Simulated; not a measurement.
**B_Mg (−1) in a 72-atom cell of MgF2 (P4_2/mnm)**

Wanted: the geometry of B_Mg at charge −1 in MgF2 (P4_2/mnm), and the states that it brings. We take a cell of 72 host atoms with 1 Mg taken out and 1 B put in.

Main program and level: unnamed code; plane-wave PAW DFT, PBEsol; relaxation and single points of a defect supercell at fixed charge in a uniform background.

### Step 1. Set-up

The cell holds 72 atoms: 23 Mg, 48 F and 1 B. Its edges and angles: a = 9.279 Å, b = 9.279 Å, c = 9.191 Å, α = 90.0°, β = 90.0°, γ = 90.0°. It derives from MgF2 (space group P4_2/mnm). Nearest the centre at fractional (0.500, 0.500, 0.667): B68 at 0.00 Å, F15 at 1.99 Å, F71 at 1.99 Å, F28 at 2.00 Å, F54 at 2.00 Å, F34 at 2.00 Å, F48 at 2.00 Å, Mg62 at 3.06 Å. The cell carries charge −1.

Structure file:

```xyz
72
Lattice="9.2787 0.0000 0.0000 0.0000 9.2787 0.0000 0.0000 0.0000 9.1909" Properties=species:S:1:pos:R:3 pbc="T T T"
Mg    2.3197    2.3197    1.5318
Mg    0.0000    0.0000    0.0000
F     3.2315    3.2315    0.0000
F     3.7276    0.9118    1.5318
F     1.4079    1.4079    0.0000
F     0.9118    3.7276    1.5318
Mg    2.3197    2.3197    4.5955
Mg    0.0000    0.0000    3.0636
F     3.2315    3.2315    3.0636
F     3.7276    0.9118    4.5955
F     1.4079    1.4079    3.0636
F     0.9118    3.7276    4.5955
Mg    2.3197    2.3197    7.6591
Mg    0.0000    0.0000    6.1273
F     3.2315    3.2315    6.1273
F     3.7276    0.9118    7.6591
F     1.4079    1.4079    6.1273
F     0.9118    3.7276    7.6591
Mg    2.3197    6.9591    1.5318
Mg    0.0000    4.6394    0.0000
F     3.2315    7.8709    0.0000
F     3.7276    5.5512    1.5318
F     1.4079    6.0472    0.0000
F     0.9118    8.3669    1.5318
Mg    2.3197    6.9591    4.5955
Mg    0.0000    4.6394    3.0636
F     3.2315    7.8709    3.0636
F     3.7276    5.5512    4.5955
F     1.4079    6.0472    3.0636
F     0.9118    8.3669    4.5955
Mg    2.3197    6.9591    7.6591
Mg    0.0000    4.6394    6.1273
F     3.2315    7.8709    6.1273
F     3.7276    5.5512    7.6591
F     1.4079    6.0472    6.1273
F     0.9118    8.3669    7.6591
Mg    6.9591    2.3197    1.5318
Mg    4.6394    0.0000    0.0000
F     7.8709    3.2315    0.0000
F     8.3669    0.9118    1.5318
F     6.0472    1.4079    0.0000
F     5.5512    3.7276    1.5318
Mg    6.9591    2.3197    4.5955
Mg    4.6394    0.0000    3.0636
F     7.8709    3.2315    3.0636
F     8.3669    0.9118    4.5955
F     6.0472    1.4079    3.0636
F     5.5512    3.7276    4.5955
Mg    6.9591    2.3197    7.6591
Mg    4.6394    0.0000    6.1273
F     7.8709    3.2315    6.1273
F     8.3669    0.9118    7.6591
F     6.0472    1.4079    6.1273
F     5.5512    3.7276    7.6591
Mg    6.9591    6.9591    1.5318
Mg    4.6394    4.6394    0.0000
F     7.8709    7.8709    0.0000
F     8.3669    5.5512    1.5318
F     6.0472    6.0472    0.0000
F     5.5512    8.3669    1.5318
Mg    6.9591    6.9591    4.5955
Mg    4.6394    4.6394    3.0636
F     7.8709    7.8709    3.0636
F     8.3669    5.5512    4.5955
F     6.0472    6.0472    3.0636
F     5.5512    8.3669    4.5955
Mg    6.9591    6.9591    7.6591
B     4.6394    4.6394    6.1273
F     7.8709    7.8709    6.1273
F     8.3669    5.5512    7.6591
F     6.0472    6.0472    6.1273
F     5.5512    8.3669    7.6591
```

Known beforehand: the electronic dielectric constant, (2.03, 2.03, 2.06), and the static one, (5.73, 5.73, 4.84), from a response run on this crystal (DFPT, PBEsol) at that run's own cell.

The cell's shortest repeat is 9.2 Å.

### Step 2. Relaxing the atoms, PBEsol

Random displacements of about 0.05 Å break the site symmetry at the start, so that the relaxation can reach a distorted minimum if there is one. Forces are taken at one point at (¼, ¼, ¼). The cell holds 1 electron more than the neutral one, with a uniform background that keeps it neutral on the whole.

The input, qm1.relax/input.yaml:

```yaml
crystal:
  lattice:
    - [4.63936861, 0.0, 0.0]
    - [0.0, 4.63936861, 0.0]
    - [0.0, 0.0, 3.06364118]
  atoms:
    - { symbol: Mg, position: [0.5, 0.5, 0.5] }
    - { symbol: Mg, position: [0.0, 0.0, 0.0] }
    - { symbol: F, position: [0.69653738, 0.69653738, 0.0] }
    - { symbol: F, position: [0.80346262, 0.19653738, 0.5] }
    - { symbol: F, position: [0.30346262, 0.30346262, 0.0] }
    - { symbol: F, position: [0.19653738, 0.80346262, 0.5] }
  supercell: [2, 2, 3]
  defects: [{ substitution: { at: 67, symbol: B } }]
total_charge: -1
basis:
  ecutwfc: 420
  xc_grid: 2
hamiltonian:
  xc: pbesol
  pseudopotentials: { kind: paw, paw: { folder: soft_1 }, xc_functional: pbe }
kpoints:
  mp_grid: { grid: [1, 1, 1], shift: [0.25, 0.25, 0.25] }
scf:
  occupations: { method: fixed }
  max_iter: 100
output:
  forces: true
  charged_corrections: { epsilon: [2.03, 2.03, 2.06], static_epsilon: [5.73, 5.73, 4.84] }
relax:
  f_tol: 0.02
  max_steps: 80
  random_displacement: { amplitude: 0.05, seed: 4196 }
checkpoint:
  write: "../qm1.relax.run"
  compress: false
  write_wavefunctions: true
  write_every: 100000
```

Launch:

```bash
> dft run input.yaml --threads 4 --pin off --max-ram 7536MiB --backend cpu --events-out ev --progress --plain --runs-dir out
```

Numbers of over 12 decimals in the logs are rounded to 6 here.

What it wrote:

```text
[... repeated set-up lines and file paths are left out, and long positions are rounded to six places ...]
Engine: dft, aarch64-unknown-linux-gnu
Pseudopotentials: kind: paw
Pseudopotential: Mg, paw, valence charge 10, recommended cutoff 420 eV (normal), soft_1/Mg.paw
Pseudopotential: F, paw, valence charge 7, recommended cutoff 420 eV (normal), soft_1/F.paw
Pseudopotential: B, paw, valence charge 3, recommended cutoff 420 eV (normal), soft_1/B.paw
Functional definition: PBEsol
  exchange = pbesol_x
  correlation = pbesol_c
Crystal: 72 atoms, lattice volume = 791.292 Å³
Basis set: ecut = 420 eV, 15483 PW (Γ), exchange–correlation on 128×128×128 points (8 copies of the dense FFT grid, shifted against one another)
Bands: 357, of which v1, the nominal top of the filled ones, is band 285 counted from 1 (284 counted from 0)
Symmetry: 1 space group operations
k-points: 1
Non-local potential: Mg, projectors of the file, l = 0: 3, l = 1: 2, l = 2: 1
Non-local potential: F, projectors of the file, l = 0: 2, l = 1: 2, l = 2: 1
Non-local potential: B, projectors of the file, l = 0: 2, l = 1: 2, l = 2: 1
PAW form: soft (Blöchl's): semilocal exchange-correlation on the pseudo side does not see the compensation charge
PAW frozen core: Mg, regenerated for the run's functional, and the local potential with it (the file was generated under x = pbe(κ = 0.804, μ = 0.219515), c = pbe(β = 0.066725))
PAW frozen core: F, regenerated for the run's functional, and the local potential with it (the file was generated under x = pbe(κ = 0.804, μ = 0.219515), c = pbe(β = 0.066725))
PAW frozen core: B, regenerated for the run's functional, and the local potential with it (the file was generated under x = pbe(κ = 0.804, μ = 0.219515), c = pbe(β = 0.066725))
PAW one-centre angular grid: Mg, 110 points (default); XC on 64 Gauss nodes
PAW one-centre angular grid: F, 110 points (default); XC on 64 Gauss nodes
PAW one-centre angular grid: B, 110 points (default); XC on 64 Gauss nodes
Initial density: superposition of atomic densities (chi_scale 0.1, normalization cell, long waves kept (reshape's long-wave potential 0.47 eV rms))
Initial wavefunctions: pseudopotential atomic-orbital guess
Functional: x = pbesol(κ = 0.804, μ = 0.123457), c = pbesol(β = 0.046)
SCF iter   1: F=—  HF=-82679.225084 eV  |F-HF|=—  |Δ(HF+E_count)|=         —  Δρ=1.17e-1  dr2=8.28e1  ethr=3.10e-3  ⟨swp⟩=5.0  Hψ=1057  notcnv=0  defer=69
preconditioner: auto → Resta (q_TF=auto, 2.583 Å⁻¹)  ε∞=3.7  [insulator: Δε(μ)=0.904 eV  Ē_g=13.592 eV  n_scr=250 (ndim 8)  ℏωp=22.5 eV  f_vac=0.005  ε∞_Penn≈3.7]
SCF iter   2: F=—  HF=-82657.273968 eV  |F-HF|=—  |Δ(HF+E_count)|=    2.20e1  Δρ=4.86e-2  dr2=1.64e1  ethr=3.10e-3  ⟨swp⟩=3.0  Hψ=649  notcnv=0  defer=69
SCF iter   3: F=—  HF=-82654.412435 eV  |F-HF|=—  |Δ(HF+E_count)|=    2.86e0  Δρ=2.22e-2  dr2=4.40e0  ethr=2.87e-3  ⟨swp⟩=2.0  Hψ=396  notcnv=0  defer=68
SCF iter   4: F=—  HF=-82653.459384 eV  |F-HF|=—  |Δ(HF+E_count)|=   9.53e-1  Δρ=9.85e-3  dr2=5.54e-1  ethr=7.71e-4  ⟨swp⟩=2.0  Hψ=580  notcnv=0  defer=68
SCF iter   5: F=—  HF=-82653.344164 eV  |F-HF|=—  |Δ(HF+E_count)|=   1.15e-1  Δρ=3.31e-3  dr2=6.65e-2  ethr=9.71e-5  ⟨swp⟩=3.0  Hψ=444  notcnv=0  defer=70
SCF iter   6: F=—  HF=-82653.351713 eV  |F-HF|=—  |Δ(HF+E_count)|=   7.55e-3  Δρ=1.18e-3  dr2=8.63e-3  ethr=1.17e-5  ⟨swp⟩=2.0  Hψ=533  notcnv=0  defer=70
SCF iter   7: F=—  HF=-82653.356625 eV  |F-HF|=—  |Δ(HF+E_count)|=   4.91e-3  Δρ=3.51e-4  dr2=9.54e-4  ethr=1.51e-6  ⟨swp⟩=2.0  Hψ=479  notcnv=0  defer=70
SCF iter   8: F=—  HF=-82653.357360 eV  |F-HF|=—  |Δ(HF+E_count)|=   7.35e-4  Δρ=9.85e-5  dr2=5.88e-5  ethr=1.67e-7  ⟨swp⟩=2.0  Hψ=490  notcnv=0  defer=70
SCF iter   9: F=—  HF=-82653.357432 eV  |F-HF|=—  |Δ(HF+E_count)|=   7.22e-5  Δρ=7.91e-5  dr2=2.86e-5  ethr=1.75e-9  ⟨swp⟩=4.0  Hψ=1124  notcnv=0
SCF iter  10: F=-82653.357428 eV  HF=-82653.357428 eV  |F-HF|=7.70e-7  |Δ(HF+E_count)|=   4.43e-6  Δρ=2.10e-5  dr2=2.49e-6  ethr=1.75e-9  ⟨swp⟩=2.0  Hψ=1038  notcnv=0
SCF 1 converged in 10 iterations: F = -82653.357428 eV  dr2 = 2.49e-6
  greatest PAW one-centre occupation: 1.000 electrons in one spin orbital (limit 2), on the Mg atom at site 55 (counted from 0), in its partial waves of l = 0
relax step   1: F+E_penalty+E_count = -82653.35742837 eV  Δ(F+E_penalty+E_count) = +0.000e0 eV  max|allowed force component| = 1.264e0 eV/Å  Δτ_max = 0.0000 Å  (10 SCF iters, dr2 threshold 1.00e-5 eV, accepted)
[... the SCF cycles and remarks between the steps are left out from here to the last step ...]
relax step   2: F+E_penalty+E_count = -82654.45215915 eV  Δ(F+E_penalty+E_count) = -1.095e0 eV  max|allowed force component| = 9.523e-1 eV/Å  Δτ_max = 0.0908 Å  (5 SCF iters, dr2 threshold 9.99e-5 eV, accepted)
relax step   3: F+E_penalty+E_count = -82655.27607957 eV  Δ(F+E_penalty+E_count) = -8.239e-1 eV  max|allowed force component| = 2.252e-1 eV/Å  Δτ_max = 0.2000 Å  (6 SCF iters, dr2 threshold 5.67e-5 eV, accepted)
relax step   4: F+E_penalty+E_count = -82655.34784599 eV  Δ(F+E_penalty+E_count) = -7.177e-2 eV  max|allowed force component| = 1.085e-1 eV/Å  Δτ_max = 0.1664 Å  (7 SCF iters, dr2 threshold 3.17e-6 eV, accepted)
relax step   5: F+E_penalty+E_count = -82655.35680164 eV  Δ(F+E_penalty+E_count) = -8.956e-3 eV  max|allowed force component| = 3.002e-2 eV/Å  Δτ_max = 0.0154 Å  (6 SCF iters, dr2 threshold 7.36e-7 eV, accepted)
SCF iter   1: F=—  HF=-82655.356287 eV  |F-HF|=—  |Δ(HF+E_count)|=         —  Δρ=4.99e-4  dr2=9.48e-4  ethr=1.07e-6  ⟨swp⟩=4.0  Hψ=741  notcnv=0  defer=70
SCF iter   2: F=—  HF=-82655.356158 eV  |F-HF|=—  |Δ(HF+E_count)|=   1.29e-4  Δρ=2.58e-4  dr2=2.42e-4  ethr=1.66e-7  ⟨swp⟩=2.0  Hψ=610  notcnv=0  defer=65
SCF iter   3: F=—  HF=-82655.356119 eV  |F-HF|=—  |Δ(HF+E_count)|=   3.84e-5  Δρ=1.03e-4  dr2=5.32e-5  ethr=4.24e-8  ⟨swp⟩=2.0  Hψ=551  notcnv=0  defer=65
SCF iter   4: F=—  HF=-82655.357748 eV  |F-HF|=—  |Δ(HF+E_count)|=   1.63e-3  Δρ=1.50e-5  dr2=8.04e-7  ethr=9.33e-9  ⟨swp⟩=2.0  Hψ=523  notcnv=0  defer=65
SCF iter   5: F=-82655.357749 eV  HF=-82655.357749 eV  |F-HF|=1.46e-8  |Δ(HF+E_count)|=   5.99e-7  Δρ=3.78e-6  dr2=6.52e-8  ethr=1.75e-11  ⟨swp⟩=4.0  Hψ=1204  notcnv=0
SCF 6 converged in 5 iterations: F = -82655.357749 eV  dr2 = 6.52e-8
relax step   6: F+E_penalty+E_count = -82655.35774876 eV  Δ(F+E_penalty+E_count) = -9.471e-4 eV  max|allowed force component| = 1.711e-2 eV/Å  Δτ_max = 0.0075 Å  (5 SCF iters, accepted)
NSCF: frozen V_eff on 1 k-points
the band table was solved once a step of the walk had ended and its energy, with any forces and stress, was formed, with the checks that follow a solve (1501 applications of the Hamiltonian). They found nothing against the state; [...]
SCF converged after 5 iterations
Free energy (F): -82655.357749 eV
Harris-Foulkes:  -82655.357749 eV  (|F-HF|=1.46e-8)
Internal energy: -82655.357749 eV  (E = F + TS)
E sigma→0 (E₀):  -82655.357749 eV
Fermi energy:    5.775236 eV
--- Per-component energies (eV) ---
  E_band       = -9599.485954
  E_kinetic    = 11218.926202
  E_local      = -65679.362651  (includes V_loc(G=0)·N_el)
  E_nonlocal   = 8711.680673
  E_hartree    = 23094.581101
  E_xc         = -4317.030975
  E_vxc        = -5572.480913  (∫ρ·V_xc dr)
  E_paw        = -16257.925142  (= ΣΔE_a)
  E_vpaw       = -4467.441605  (= ΣTr[D̂ρ^β])
  E_aug_tail   = 0.029654  (compensation charges beyond the density's cutoff)
  E_ewald      = -39429.662403
  E_core_change = 3.405792  (= ΣΔE_core)
  E_smearing   = -0.000000  (= −TS)
  E_closure    = -0.000000  (closes the sum)
  E_deformation_potential = -12.697122  (in the stress; not in F)
  Σ components = -82655.357749   (vs F -82655.357749, Δ=0.00e0)
--- Forces (eV/Å), atoms counted from 1 ---
  atom   1  Mg     0.00277249     0.00451401     0.00037309
  atom   2  Mg    -0.00269787     0.00376561     0.00399095
  [... 12 atoms left out ...]
  atom  15  F     -0.00608384    -0.00239044     0.00054528
  [... 12 atoms left out ...]
  atom  28  F     -0.00225661     0.00412293    -0.00349695
  [... 5 atoms left out ...]
  atom  34  F     -0.00411194     0.00351758     0.00169231
  atom  35  F     -0.00344406     0.00160890     0.00060686
  [... 12 atoms left out ...]
  atom  48  F     -0.00184557     0.00361633    -0.00329048
  [... 5 atoms left out ...]
  atom  54  F     -0.00080874     0.00445527     0.00152165
  [... 1 atom left out ...]
  atom  56  Mg    -0.00654117     0.00275749    -0.00730886
  [... 5 atoms left out ...]
  atom  62  Mg    -0.00139990     0.00215742     0.00653444
  [... 5 atoms left out ...]
  atom  68  B      0.01263496    -0.00658695    -0.00181130
  [... 2 atoms left out ...]
  atom  71  F     -0.00134509     0.00050600     0.00073097
  [... 1 atom left out ...]
  max |Σ_I F_I| component: 3.34e-5 eV/Å
--- Charged-cell corrections in eV (Makov–Payne, q = -1.000 e, ε = [5.730, 5.730, 4.840]) ---
  F (periodic)     = -82655.357749  (uncorrected; the corrections below are reported, never added to it)
  E_corr1          = +0.406973  (monopole, q²α_M/2ε̄L, of the cell on which ε is isotropic)
  F Makov-Payne    = -82654.950776  (F + E_corr1; no measured alignment; for a localised charge, not one spread in a band: unchecked)
  no potential alignment in this run, which stands beside a crystal: run the host's input off dft write-host-input, and read the two finished runs by dft place-levels (neither reads a slab, a wire or a sheet, whose cell leaves a vacuum)
--- Band table (eV) ---
  k-point 0: bands = ["-68.5106", "-68.5094", "-68.5031", "-68.5026", [... 349 left out ...] "17.6059", "17.6787", "17.7325", "17.7748"]
--- Relaxed structure (6 steps of the walk, 6 accepted, 0 SCFs on fresh bases) ---
  F+E_penalty+E_count = -82655.35774876 eV   max|allowed force component| = 1.711e-2 eV/Å
  atoms:
    - { symbol: Mg, position: [0.250480, 0.249833, 0.166428] }
    - { symbol: Mg, position: [0.000404, -0.000343, 6.558831491785921e-5] }
    [... 12 atoms left out ...]
    - { symbol: F, position: [0.339338, 0.338694, 0.666481] }
    [... 12 atoms left out ...]
    - { symbol: F, position: [0.394053, 0.606793, 0.478092] }
    [... 5 atoms left out ...]
    - { symbol: F, position: [0.394252, 0.606521, 0.854510] }
    - { symbol: F, position: [0.149550, 0.653760, 0.666288] }
    [... 12 atoms left out ...]
    - { symbol: F, position: [0.606975, 0.393661, 0.478554] }
    [... 5 atoms left out ...]
    - { symbol: F, position: [0.606575, 0.393655, 0.853996] }
    [... 1 atom left out ...]
    - { symbol: Mg, position: [0.500477, 0.499608, -0.001162] }
    [... 5 atoms left out ...]
    - { symbol: Mg, position: [0.500379, 0.499615, 0.334314] }
    [... 5 atoms left out ...]
    - { symbol: B, position: [0.499867, 0.501792, 0.666945] }
    [... 2 atoms left out ...]
    - { symbol: F, position: [0.660888, 0.660307, 0.666545] }
    [... 1 atom left out ...]
```

The job ended after 81 s (4 threads of Arm Neoverse V1, shared host; peak memory 1.8 GiB).

Step by step:

```tsv
step	energy less that of the first step (eV)	largest force component (eV/Å)
1	0.0000	1.2641
2	-1.0947	0.9523
3	-1.9187	0.2252
4	-1.9904	0.1085
5	-1.9994	0.0300
6	-2.0003	0.0171
```

The atoms that moved most (Å, from the sites as typed, ahead of the random displacement, the mean shift of all atoms taken out):

```tsv
atom	dx	dy	dz	length
F28	-0.074	0.081	-0.199	0.227
F34	-0.072	0.078	0.197	0.224
F48	0.078	-0.073	-0.195	0.222
F54	0.074	-0.073	0.193	0.219
F15	-0.086	-0.087	0.001	0.122
F71	0.082	0.082	0.001	0.116
F27	-0.045	0.062	-0.023	0.080
F29	-0.060	0.044	-0.021	0.078
```

The largest force component ends at 0.0171 eV/Å, within the tolerance of 0.02 eV/Å. The energy fell by 2.00 eV, counted from the randomly displaced start.

Neighbours of B68 at the end:

```tsv
atom	distance (Å)
F71	2.097
F15	2.123
F34	2.208
F28	2.219
F54	2.223
F48	2.234
Mg56	3.050
Mg62	3.057
```

[end of part 1 of 2]

[Logs are printed without paths, hosts, clocks, repeated set-up lines and the standing remarks that a program may print on its own settings, such as how far it seeks lower states.]

[Hosts, paths, dates, database ids (printed as entryN), source tags and the programs' standing remarks are cut or masked in the printed files.]

[A defect's name tells the site on which it was built; relaxed atoms can leave that site.]

[For some hosts the program warned that the k-mesh of the response run may be too coarse for force constants and the static dielectric constant; such warnings are not shown here.]
